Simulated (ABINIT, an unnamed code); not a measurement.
# Excitons of CaO2 (I4/mmm): kernels and approximations, part 3 of 3

Aim: the absorption spectrum of CaO2 (I4/mmm) with electron-hole interaction, and what each part of the kernel does.

ABINIT 10.8.3 and the unnamed code; PBEsol and many-body steps on it, plane waves. Known limits of the many-body steps: not at the basis limit; coarse k mesh; bindings not settled in the k mesh.

So far. Step 7 (Beyond Tamm-Dancoff): The lowest state lies at 4.380 eV, 1.405 eV under the direct gap. Step 8 (Dielectric constant by perturbation theory): The field response gives a mean ε∞ of 3.51, which the model screening below takes as its input.

**10. Window without empty bands**

Level of this step: Bethe-Salpeter equation on PBEsol with a scissors shift, plane waves, norm-conserving pseudopotentials (ABINIT).

Input file run.abi:

```
acell 3*1.0 Angstrom
rprim 
  -1.640122151100 1.640122151100 3.357568460000
  1.640122151100 -1.640122151100 3.357568460000
  1.640122151100 1.640122151100 -3.357568460000
ntypat 2
znucl 20 8
natom 3
typat 1 2 2
xred 
  0.500000000000 0.500000000000 0.000000000000
  0.887950980000 0.887950980000 0.000000000000
  0.112049020000 0.112049020000 0.000000000000
pp_dirpath "pseudos"
pseudos "Ca.upf, O.upf"
ecut 36
ngkpt 4 4 4
nshiftk 1
shiftk 0 0 0
kptopt 1
chksymbreak 0
istwfk *1
occopt 1
irdwfk 1
optdriver 99
bs_calctype 1
mbpt_sciss 2.849 eV
bs_loband 10
nband 11
bs_exchange_term 1
bs_coulomb_term 11
bs_coupling 0
bs_algorithm 1
bs_freq_mesh 0 9 0.05 eV
zcut 0.15 eV
ecuteps 3.6
ecutwfn 18
inclvkb 2
irdscr 1
indata_prefix "in"
outdata_prefix "out"
tmpdata_prefix "tmp"
```

The run is started by

```bash
OMP_NUM_THREADS=1 mpirun -n 4 abinit run.abi > log
```

Numbers of over 12 decimals in the logs are rounded to 6 here.

Output:

```text
.Version 10.8.3 of ABINIT. v10.8.2 released Aug 2026.

 Symmetries : space group I4/m m m (#139); Bravais tI (body-center tetrag.)
================================================================================
 Values of the parameters that define the memory need of the present run
     intxc =       0    ionmov =       0      iscf =       7    lmnmax =       6
     lnmax =       6     mgfft =      30  mpssoang =       3    mqgrid =    3001
     natom =       3  nloc_mem =       1    nspden =       1   nspinor =       1
    nsppol =       1      nsym =      16    n1xccc =    2501    ntypat =       2
    occopt =       1   xclevel =       2
-    mband =          11        mffmem =           1         mkmem =           4
       mpw =         904          nfft =       27000          nkpt =          13
================================================================================
  Rough estimation (10% accuracy) of disk space for files :
================================================================================

--------------------------------------------------------------------------------
------------- Echo of variables that govern the present computation ------------
--------------------------------------------------------------------------------
 -outvars: echo values of preprocessed input variables --------
            acell      1.8897261259E+00  1.8897261259E+00  1.8897261259E+00 Bohr

     bs_algorithm           1
     bs_freq_mesh      0.00000000E+00  3.30743900E-01  1.83746611E-03 Hartree
        bs_loband          10
      chksymbreak           0
             ecut      1.80000000E+01 Hartree
          ecuteps      3.60000000E+00 Hartree
          ecutwfn      1.80000000E+01 Hartree
-          fftalg         312
           irdscr           1
[...]
- 20.00000  10.00000  180301                  znucl, zion, pspdat
12 -116133 2 -1 1746                          pspcod,pspxc,lmax,lloc,mmax
     nproj     2     2     2
  pspatm : epsatm=   12.46101000
         --- l  ekb(1:nproj) -->
[...]
pspatm: atomic psp has been read  and splines computed

- O Generated using ONCVPSP code by D. R. Hamann
-  8.00000   6.00000  180301                  znucl, zion, pspdat
12 -116133 2 -1 936                           pspcod,pspxc,lmax,lloc,mmax
     nproj     2     2     1
  pspatm : epsatm=    6.22910120
         --- l  ekb(1:nproj) -->
             0    6.050032    0.820363
             1   -4.739617   -1.153841
             2   -1.335834
 pspatm: atomic psp has been read  and splines computed

   5.48222673E+02                                ecore*ucvol(ha*bohr**3)
--------------------------------------------------------------------------------

 ==== K-mesh for the wavefunctions ====
 Number of points in the irreducible wedge :    13
 Reduced coordinates and weights :

     1)     0.00000000E+00  0.00000000E+00  0.00000000E+00       0.01563
     2)     2.50000000E-01  0.00000000E+00  0.00000000E+00       0.12500
     3)     5.00000000E-01  0.00000000E+00  0.00000000E+00       0.06250
[...]
Together with 16 symmetry operations and time-reversal symmetry
 yields    64 points in the full Brillouin Zone.

 ==== Q-mesh for the screening function ====
 Number of points in the irreducible wedge :    13
 Reduced coordinates and weights :

[...]
12)    -2.50000000E-01 -2.50000000E-01  2.50000000E-01       0.03125
    13)     5.00000000E-01  5.00000000E-01  5.00000000E-01       0.01563

 Together with 16 symmetry operations and time-reversal symmetry
 yields    64 points in the full Brillouin Zone.

--- !ERROR
message: |
    BSp%nbnds cannot be smaller than homo
    while BSp%nbnds = 11 and Dtset%nelect =    22.00

--- !ERROR
message: |
    BSp%nbnds cannot be smaller than homo
    while BSp%nbnds = 11 and Dtset%nelect =    22.00

--- from the log ---
BSp%nbnds cannot be smaller than homo
    while BSp%nbnds = 11 and Dtset%nelect =    22.00
```

The run stopped with an error.

The program's words: BSp%nbnds cannot be smaller than homo while BSp%nbnds = 11 and Dtset%nelect =    22.00

The fault put into this input: window without empty bands.

**11. The runs together**

| run | mesh | transitions | broadening (eV) | direct gap (eV) | lowest state (eV) | binding (eV) | mesh cell's term (eV) | tallest peak (eV) | height |
| --- | --- | --- | --- | --- | --- | --- | --- | --- | --- |
| excitons | 4×4×4 | 2240 | 0.15 | 5.785 | 4.325 | 1.460 | 0.934 | 8.60 | 5.03 |
| triplet (no exchange term) | 4×4×4 | 384 | 0.15 | 5.785 | 3.918 | 1.867 | 0.934 | - | - |
| beyond Tamm-Dancoff | 4×4×4 | 384 | 0.15 | 5.785 | 4.380 | 1.405 | 0.934 | 7.80 | 3.07 |
| model screening | 4×4×4 | 2240 | 0.15 | 5.785 | - | - | 0.882 | 8.90 | 5.86 |

**12. What came out**

| Property | Result |
| --- | --- |
| excitons | lowest state 4.325 eV (not settled in the k mesh) |
| triplet (no exchange term) | lowest state 3.918 eV (not settled in the k mesh) |
| beyond Tamm-Dancoff | lowest state 4.380 eV (not settled in the k mesh) |
| model screening | tallest peak 8.9 eV |

What this shows: On the 4×4×4 mesh the lowest exciton lies at 4.325 eV, 1.460 eV below the direct gap; one cell of the mesh carries a screened Coulomb term of 0.93 eV by a cubic estimate, rough for this lattice, so this binding is not shown settled. Triplet (no exchange term), against «excitons (4×4×4)»: the lowest state moves by −0.407 eV (keys changed: bs_loband, nband, bs_exchange_term and bs_freq_mesh). Triplets are dark. Beyond Tamm-Dancoff, against «excitons (4×4×4)»: the lowest state moves by +0.055 eV (keys changed: bs_loband, nband, bs_coupling and bs_freq_mesh). Model screening, against «excitons (4×4×4)»: the tallest peak goes from 8.60 eV to 8.90 eV (keys changed: bs_coulomb_term, bs_algorithm, irdscr, mdf_epsinf, irdden, bs_haydock_niter and bs_haydock_tol). For «beyond Tamm-Dancoff» the program prints the energy to 0.01 eV alone, so further digits and smaller shifts mean nothing. A rigid shift treats all transitions alike. In the G0W0 table the openings from the upper filled bands to the empty bands at the same k run from +2.85 to +3.68 eV (median +3.07), where the shift is +2.85 eV, so peaks stand off by such differences. Lines within a few meV of each other can be one level split by numerical noise, or distinct levels. Screening is static and electronic alone, and only transitions inside the band window count. The 4×4×4 mesh is coarse for this cell, which bears on the long-range parts of exchange and screening.

[Paths, hosts, dates, memory and timing lines, banners, echoed tables and standing remarks are left out of the program output.]

[Logs are printed without paths, hosts, clocks, repeated set-up lines and the standing remarks that a program may print on its own settings, such as how far it seeks lower states.]

[Runs of the session that timed out or met a known fault of the program may be left out.]

[Hosts, paths, dates, database ids (printed as entryN), source tags and the programs' standing remarks are cut or masked in the printed files.]

[G0W0 gaps are taken among the corrected bands and points alone; a level outside them can change the order at an edge.]

[Where the unnamed code stands beside ABINIT at settings called matched, ABINIT's density can come from a denser mesh and the files from another edition; pairs whose starting gaps differed by over 0.03 eV were left out, so agreement reads better than it is.]
